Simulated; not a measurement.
# TiPt (Pm-3m): following an unstable mode, part 2 of 3

Which phase does TiPt (Pm-3m) fall into along its unstable mode, and how much energy does it gain?

DFT PBEsol, scalar-relativistic, plane waves, PAW; PAW set soft_1.

So far, highest frequency on the path or at a solved wavevector (cm⁻¹): step 2 (response at finite wavevector) 246. Also lowest frequency on the path (cm⁻¹): step 2 -109.

## (4) The mode frozen in, largest atomic shift 0.22 Å

The atoms are moved along the unstable eigenvector, the largest shift by 0.22 Å, with the cell fixed.

input.yaml

```yaml
crystal:
  lattice:
    - [-3.1398317154, 0.0, 0.0]
    - [0.0, -3.1398317154, -3.1398317154]
    - [0.0, -3.1398317154, 3.1398317154]
  atoms:
    - { symbol: Ti, position: [0.5, -0.0289901641, 0.4710098359] }
    - { symbol: Ti, position: [0.5, 0.5289901641, 0.0289901641] }
    - { symbol: Pt, position: [0.0, 0.4649662753, 0.5350337247] }
    - { symbol: Pt, position: [0.0, 1.0350337247, 0.9649662753] }
kpoints:
  mp_grid: { grid: [14, 10, 10] }
hamiltonian:
  xc: pbesol
  pseudopotentials: { kind: paw, paw: { folder: soft_1 }, xc_functional: pbe }
scf:
  occupations: { method: methfessel_paxton, width: 0.2 }
output:
  forces: true
  stress: true
  eigenvalues: true
```

Started as:

```console
dft run input.yaml --threads 4 --pin off --max-ram 10240MiB --backend cpu --events-out ev --progress --plain --runs-dir out
```

Numbers of over 12 decimals in the logs are rounded to 6 here.

What it wrote:

```text
[...]
Crystal: 4 atoms, lattice volume = 61.908 Å³
Basis set: ecut = 420 eV, 1243 PW (Γ), exchange–correlation on 48×60×60 points (8 copies of the dense FFT grid, shifted against one another)
Bands: 36, of which v1, the nominal top of the filled ones, is band 30 counted from 1 (29 counted from 0)
Symmetry: 8 space group operations
[...]
k-points: 248 of 1400
[...]
k-point 0: bands = [... 26 lower, 17.5396, 18.2760, 19.0680, 19.3580, 19.5890, 19.8463, 20.2520, 21.3977, ... 2 higher]
  k-point 1: bands = [... 26 lower, 17.2605, 18.0111, 19.1101, 19.4408, 19.6209, 19.7893, 20.2237, 21.4639, ... 2 higher]
  k-point 2: bands = [... 26 lower, 16.7453, 17.3811, 19.0247, 19.4629, 19.6023, 19.9091, 20.1651, 21.0075, ... 2 higher]
  k-point 247: bands = [... 26 lower, 18.0359, 18.3386, 19.1166, 19.1671, 19.3760, 19.4673, 20.1349, 20.2961, ... 2 higher]
[key lines of the parts left out:]
SCF converged after 9 iterations
Free energy (F): -29721.853051 eV
Fermi energy:    19.138980 eV
P = ⅓ Tr σ = -0.9376 GPa (-9.376 kbar)
```

Run time: 8.1 s. Hardware: 4 threads of Arm Neoverse V2, shared host; peak memory 0.65 GiB.

Numbers from this step:

| Item | Value |
| --- | --- |
| pressure | -0.9376 GPa |
| energy from the undistorted cell | -34.04 meV/atom |

The energy, extrapolated to zero smearing, is -34.04 meV/atom against the undistorted cell.

The run ends at a pressure of -0.94 GPa, with forces up to 0.23 eV/Å.

## (5) Energy along the mode, all amplitudes (two of the runs are shown above)

An imaginary frequency means negative curvature, so the energy should fall and then rise again as anharmonic terms take over.

This step gave:

* depth at the lowest point sampled: 34.04 meV/atom
* largest atomic shift at that point: 0.22 Å

Energy from the parent against largest atomic shift:

| largest atomic shift (Å) | energy from the parent (meV/atom) |
| --- | --- |
| 0.000 | 0 |
| 0.040 | -3.67 |
| 0.080 | -13.1 |
| 0.140 | -29.8 |
| 0.220 | -34.0 |
| 0.320 | 39.2 |

Displacement at unit largest shift by atom:

| atom | x (Å) | y (Å) | z (Å) | size |
| --- | --- | --- | --- | --- |
| Ti1 | 0.00 | 0.83 | 0.00 | 0.83 |
| Ti2 | 0.00 | -0.83 | 0.00 | 0.83 |
| Pt3 | 0.00 | 0.00 | 1.00 | 1.00 |
| Pt4 | 0.00 | 0.00 | -1.00 | 1.00 |

The lowest of the steps tried is at 0.22 Å, 34.0 meV/atom below the parent; the bottom of the well need not coincide with a step.

## (6) Relaxing from the distorted cell

Starting from the lowest point found, all atoms and the cell are let go, so that strain and other modes of the same symmetry can join in.

input.yaml: that of step 4 with these lines changed.

```diff
@@ -21 +21,6 @@
   eigenvalues: true
+relax:
+  adjacent_minimum: "off"
+  f_tol: 0.002
+  max_steps: 120
+  cell: { stress_tol: 0.03 }
```

What it wrote:

```text
[...]
Crystal: 4 atoms, lattice volume = 61.908 Å³
Basis set: ecut = 420 eV, 1243 PW (Γ), exchange–correlation on 48×60×60 points (8 copies of the dense FFT grid, shifted against one another)
Bands: 36, of which v1, the nominal top of the filled ones, is band 30 counted from 1 (29 counted from 0)
Symmetry: 8 space group operations
[...]
k-points: 248 of 1400
[...]
SCF iter   1: F=—  HF=-29734.803585 eV  |F-HF|=—  |Δ(HF+E_count)|=         —  Δρ=3.59e-1  dr2=1.46e2  ethr=3.10e-3  ⟨swp⟩=3.1  Hψ=26395  notcnv=0
[...]
SCF iter   9: F=-29721.853051 eV  HF=-29721.853051 eV  |F-HF|=5.02e-8  |Δ(HF+E_count)|=   5.99e-8  S|Δr|=    0.00e0  Δρ=8.28e-6  dr2=6.04e-8  ethr=1.67e-10  ⟨swp⟩=5.4  Hψ=32786  notcnv=0
SCF 1 converged in 9 iterations: F = -29721.853051 eV  dr2 = 6.04e-8
[...]
relax step   1: F+E_penalty+E_count = -29721.85305143 eV  Δ(F+E_penalty+E_count) = +0.000e0 eV  max|allowed force component| = 2.269e-1 eV/Å  Δτ_max = 0.0000 Å  P = -0.938 GPa  Ω = 61.908 Å³  (9 SCF iters, dr2 threshold 1.00e-7 eV, accepted)
Crystal: 4 atoms, lattice volume = 60.916 Å³
Basis set: ecut = 420 eV, 1185 PW (Γ), exchange–correlation on 48×60×60 points (8 copies of the dense FFT grid, shifted against one another)
[...]
SCF iter   6: F=-29722.055293 eV  HF=-29722.055294 eV  |F-HF|=3.98e-8  |Δ(HF+E_count)|=   3.02e-7  S|Δr|=    0.00e0  Δρ=1.54e-5  dr2=1.08e-7  ethr=6.67e-10  ⟨swp⟩=6.2  Hψ=39501  notcnv=0
the search or the solves at the SCF's close seem to have found levels that the self-consistency loop had missed (the run counts 2). By its estimate they hold under 1e-12 electrons; where the run keeps them, the occupations were computed again with them
SCF 2 converged in 6 iterations: F = -29722.055293 eV  dr2 = 1.08e-7
relax step   2: F+E_penalty+E_count = -29722.05529348 eV  Δ(F+E_penalty+E_count) = -2.022e-1 eV  max|allowed force component| = 2.171e-1 eV/Å  Δτ_max = 0.0166 Å  P = +0.590 GPa  Ω = 60.916 Å³  energy of the carried Pulay correction = +3.476e-4 eV  (6 SCF iters, dr2 threshold 4.00e-7 eV, accepted)
Crystal: 4 atoms, lattice volume = 59.964 Å³
Basis set: ecut = 420 eV, 1177 PW (Γ), exchange–correlation on 48×60×60 points (8 copies of the dense FFT grid, shifted against one another)
[...]
SCF iter   7: F=-29722.224438 eV  HF=-29722.224438 eV  |F-HF|=1.17e-8  |Δ(HF+E_count)|=   1.06e-7  S|Δr|=    0.00e0  Δρ=6.37e-6  dr2=2.68e-8  ethr=6.67e-10  ⟨swp⟩=6.1  Hψ=38424  notcnv=0
SCF 3 converged in 7 iterations: F = -29722.224438 eV  dr2 = 2.68e-8
relax step   3: F+E_penalty+E_count = -29722.22443806 eV  Δ(F+E_penalty+E_count) = -1.691e-1 eV  max|allowed force component| = 1.019e-1 eV/Å  Δτ_max = 0.0415 Å  P = +1.813 GPa  Ω = 59.964 Å³  energy of the carried Pulay correction = +6.866e-4 eV  (7 SCF iters, dr2 threshold 4.00e-7 eV, accepted)
[... from here on, the SCF cycles and remarks between the steps are left out ...]
relax step   4: F+E_penalty+E_count = -29722.20957076 eV  Δ(F+E_penalty+E_count) = +1.487e-2 eV  max|allowed force component| = 9.410e-2 eV/Å  Δτ_max = 0.0102 Å  P = +3.776 GPa  Ω = 59.727 Å³  energy of the carried Pulay correction = +7.717e-4 eV  (6 SCF iters, dr2 threshold 4.00e-7 eV, rejected (line search))
relax step   5: F+E_penalty+E_count = -29722.28072770 eV  Δ(F+E_penalty+E_count) = -5.629e-2 eV  max|allowed force component| = 1.711e-1 eV/Å  Δτ_max = 0.0161 Å  P = +0.414 GPa  Ω = 60.346 Å³  energy of the carried Pulay correction = +5.501e-4 eV  (10 SCF iters, accepted)
relax step   6: F+E_penalty+E_count = -29722.30387586 eV  Δ(F+E_penalty+E_count) = -2.315e-2 eV  max|allowed force component| = 1.564e-3 eV/Å  Δτ_max = 0.0127 Å  P = +0.770 GPa  Ω = 60.344 Å³  energy of the carried Pulay correction = +5.508e-4 eV  (5 SCF iters, dr2 threshold 4.00e-7 eV, accepted)
relax step   7: F+E_penalty+E_count = -29722.29322101 eV  Δ(F+E_penalty+E_count) = +1.065e-2 eV  max|allowed force component| = 1.433e-1 eV/Å  Δτ_max = 0.0164 Å  P = -2.650 GPa  Ω = 61.474 Å³  energy of the carried Pulay correction = +1.515e-4 eV  (6 SCF iters, dr2 threshold 4.00e-7 eV, rejected (line search))
relax step   8: F+E_penalty+E_count = -29722.30484900 eV  Δ(F+E_penalty+E_count) = -9.731e-4 eV  max|allowed force component| = 1.168e-2 eV/Å  Δτ_max = 0.0009 Å  P = +0.038 GPa  Ω = 60.578 Å³  energy of the carried Pulay correction = +4.676e-4 eV  (9 SCF iters, accepted)
relax step   9: F+E_penalty+E_count = -29722.30486424 eV  Δ(F+E_penalty+E_count) = -1.524e-5 eV  max|allowed force component| = 8.136e-4 eV/Å  Δτ_max = 0.0007 Å  P = +0.004 GPa  Ω = 60.583 Å³  energy of the carried Pulay correction = +4.657e-4 eV  (4 SCF iters, dr2 threshold 2.81e-8 eV, accepted)
relax step  10: F+E_penalty+E_count = -29722.30452745 eV  Δ(F+E_penalty+E_count) = +3.368e-4 eV  max|allowed force component| = 7.638e-4 eV/Å  Δτ_max = 0.0000 Å  P = +0.011 GPa  Ω = 60.583 Å³  stress off target by 4.60e-2 GPa  SCF on the basis re-selected at this cell (its energy is not comparable with the rows above)  (6 SCF iters)
relax step  11: F+E_penalty+E_count = -29722.30452837 eV  Δ(F+E_penalty+E_count) = -9.172e-7 eV  max|allowed force component| = 5.327e-4 eV/Å  Δτ_max = 0.0001 Å  P = -0.001 GPa  Ω = 60.586 Å³  energy of the carried Pulay correction = -1.100e-6 eV  (4 SCF iters, dr2 threshold 5.28e-9 eV, accepted)
[...]
SCF iter   5: F=-29722.304529 eV  HF=-29722.304529 eV  |F-HF|=1.09e-11  |Δ(HF+E_count)|=  2.18e-11  S|Δr|=    0.00e0  Δρ=4.28e-8  dr2=1.31e-12  ethr=1.00e-12  ⟨swp⟩=5.0  Hψ=33516  notcnv=0
SCF 12 converged in 5 iterations: F = -29722.304529 eV  dr2 = 1.31e-12
relax step  12: F+E_penalty+E_count = -29722.30452930 eV  Δ(F+E_penalty+E_count) = -9.331e-7 eV  max|allowed force component| = 5.333e-4 eV/Å  Δτ_max = 0.0000 Å  P = -0.001 GPa  Ω = 60.586 Å³  stress off target by 2.04e-3 GPa  SCF on the basis re-selected at this cell (its energy is not comparable with the rows above)  (5 SCF iters)
basis re-selected at this cell: Δ(F+E_penalty+E_count) = -9.331e-7 eV, ΔP = -0.000 GPa vs the last step (what re-selecting the basis moved, of the pressure what is left beyond the Pulay correction that the steps carried, after the strain that the cell walked since its last selection, with what the two solves' SCF thresholds leave and, on support functions, any second-order correction that the steps lacked; it is no m [...]
SCF converged after 5 iterations
[...]
Free energy (F): -29722.304529 eV
[...]
Internal energy: -29722.308403 eV  (E = F + TS)
E sigma→0 (E₀):  -29722.305498 eV
Entropy (-TS):   0.003874 eV (0.969 meV/atom)
Fermi energy:    19.618017 eV
[...]
--- Forces (eV/Å), atoms counted from 1 ---
  atom   1  Ti     0.00000000    -0.00053330     0.00000000
  atom   2  Ti    -0.00000000     0.00053330     0.00000000
  atom   3  Pt     0.00000000     0.00000000    -0.00017333
  atom   4  Pt    -0.00000000    -0.00000000     0.00017333
  max |Σ_I F_I| component: 1.08e-19 eV/Å
--- Stress (GPa, compression-positive) ---
        0.000809      -0.000000      -0.000000
       -0.000000      -0.002044      -0.000000
       -0.000000      -0.000000      -0.001424
  P = ⅓ Tr σ = -0.0009 GPa (-0.009 kbar)
--- Band table (eV; the first three rows and the last of 248) ---
  k-point 0: bands = [... 26 lower, 17.3581, 17.4466, 18.7731, 18.9702, 19.3973, 19.5808, 20.4011, 21.3176, ... 2 higher]
  k-point 1: bands = [... 26 lower, 17.2702, 17.3719, 18.7785, 19.0898, 19.3471, 19.5496, 20.4108, 21.4290, ... 2 higher]
  k-point 2: bands = [... 26 lower, 17.1858, 17.4243, 18.6190, 19.2339, 19.4081, 19.5218, 20.4301, 21.6219, ... 2 higher]
  k-point 247: bands = [... 26 lower, 19.8866, 19.9525, 20.1862, 20.2617, 20.3105, 20.8857, 20.9107, 21.0846, ... 2 higher]
--- Relaxed structure (10 steps of the walk, 8 accepted, 2 SCFs on fresh bases) ---
  F+E_penalty+E_count = -29722.30452930 eV   max|allowed force component| = 5.333e-4 eV/Å   (the final SCF, on the basis selected at the relaxed cell)
  cell:  # Å, volume = 60.5856 Å³
    - [-2.757074, 0.0, 0.0]
    - [0.0, -3.271894, -3.358085]
    - [0.0, -3.271894, 3.358085]
  atoms:
    - { symbol: Ti, position: [0.5, -0.034153, 0.465847] }
    - { symbol: Ti, position: [0.5, 0.534153, 0.034153] }
    - { symbol: Pt, position: [0, 0.460659, 0.539341] }
    - { symbol: Pt, position: [0, 1.039341, 0.960659] }
```

Wall time 82 s (4 threads); peak memory 0.7 GiB; 5.3 min of CPU time.

Relaxation path:

```
step  energy less that of the first step (eV)  largest force component (eV/Å)  pressure (GPa)  volume (Å³)
   1                                   0.0000                          0.2269           -0.94        61.91
   2                                  -0.2022                          0.2171            0.59        60.92
   3                                  -0.3714                          0.1019            1.81        59.96
   4                                  -0.3565                          0.0941            3.78        59.73
   5                                  -0.4277                          0.1711            0.41        60.35
   6                                  -0.4508                          0.0016            0.77        60.34
   7                                  -0.4402                          0.1433           -2.65        61.47
   8                                  -0.4518                          0.0117            0.04        60.58
   9                                  -0.4518                          0.0008            0.00        60.58
 10*                                  -0.4515                          0.0008            0.01        60.58
  11                                  -0.4515                          0.0005            0.00        60.59
 12*                                  -0.4515                          0.0005            0.00        60.59
```

Relaxation steps marked * repeat the geometry before them on a plane-wave basis chosen anew for their cell, so energy and pressure can jump there. Relaxation steps 4, 7 were tried and not accepted.

The run keeps the 8 symmetry operations that it works with, so distortions that break them were not tested.

| cell as run | before | after | change |
| --- | --- | --- | --- |
| a (Å) | 3.140 | 2.757 | -12.2 % |
| b (Å) | 4.440 | 4.688 | +5.6 % |
| c (Å) | 4.440 | 4.688 | +5.6 % |
| α (°) | 90.00 | 91.49 | +1.7 % |
| volume (Å³/atom) | 15.48 | 15.15 | -2.1 % |

The atoms that moved most (Å, as changes of fractional coordinates times the final cell):

```csv
atom,dx,dy,dz,length
Ti1,0.000,0.034,0.000,0.034
Ti2,0.000,-0.034,0.000,0.034
Pt4,0.000,0.000,-0.029,0.029
Pt3,0.000,0.000,0.029,0.029
```

Numbers from this step:

```yaml
pressure: -8.86e-4 GPa
volume_per_atom: 15.15 Å³
```

The distorted start has space group Cmmm; the relaxation ends in Cmmm.

## (7) The new phase in its own primitive cell

The relaxed structure is symmetrised, reduced to its primitive cell and relaxed tightly, as its phonons need.

input.yaml, the sections that differ from step 6:

```yaml
crystal:
  lattice:
    - [3.2718941667, -3.3580852885, 0.0]
    - [3.2718941667, 3.3580852885, 0.0]
    - [0.0, 0.0, 2.7570737452]
  atoms:
    - { symbol: Ti, position: [0.2158470015, 0.2158470015, 0.5] }
    - { symbol: Ti, position: [0.7841529985, 0.7841529985, 0.5] }
    - { symbol: Pt, position: [0.2893408855, 0.7106591145, 0.0] }
    - { symbol: Pt, position: [0.7106591145, 0.2893408855, 0.0] }
kpoints:
  mp_grid: { grid: [10, 10, 16] }
relax:
  adjacent_minimum: "off"
  f_tol: 0.001
  max_steps: 60
  cell: { stress_tol: 0.01 }
# hamiltonian, scf, output: as in step 6
```

What it wrote:

```text
[...]
Crystal: 4 atoms, lattice volume = 60.586 Å³
Basis set: ecut = 420 eV, 1169 PW (Γ), exchange–correlation on 64×64×40 points (8 copies of the dense FFT grid, shifted against one another)
Bands: 36, of which v1, the nominal top of the filled ones, is band 30 counted from 1 (29 counted from 0)
Symmetry: 8 space group operations
[...]
k-points: 279 of 1600
[...]
--- Relaxed structure (3 steps of the walk, 3 accepted, 1 SCFs on fresh bases) ---
[...]
cell:  # Å, volume = 60.5884 Å³
    - [3.271943, -3.357509, 0]
    - [3.271943, 3.357509, 0]
    - [0, 0, 2.757635]
  atoms:
    - { symbol: Ti, position: [0.215903, 0.215903, 0.5] }
    - { symbol: Ti, position: [0.784097, 0.784097, 0.5] }
    - { symbol: Pt, position: [0.289334, 0.710666, 0] }
    - { symbol: Pt, position: [0.710666, 0.289334, 0] }
[key lines of the parts left out:]
SCF converged after 5 iterations
Free energy (F): -29722.304009 eV
Fermi energy:    19.614960 eV
P = ⅓ Tr σ = -0.0017 GPa (-0.017 kbar)
```

Wall time 28 s (4 threads); peak memory 0.73 GiB.

Little changed from the start: no atom moved by 0.005 Å and no cell edge by 0.1 %.

Numbers from this step:

```
pressure : -0.001749 GPa
```

The largest force component left is 0.17 meV/Å and the pressure is -0.002 GPa, within the tolerances set. The cell now holds 15.15 Å³/atom.

[end of part 2 of 3]

[Logs are printed without paths, hosts, clocks, repeated set-up lines and the standing remarks that a program may print on its own settings, such as how far it seeks lower states.]

[Hosts, paths, dates, database ids (printed as entryN), source tags and the programs' standing remarks are cut or masked in the printed files.]
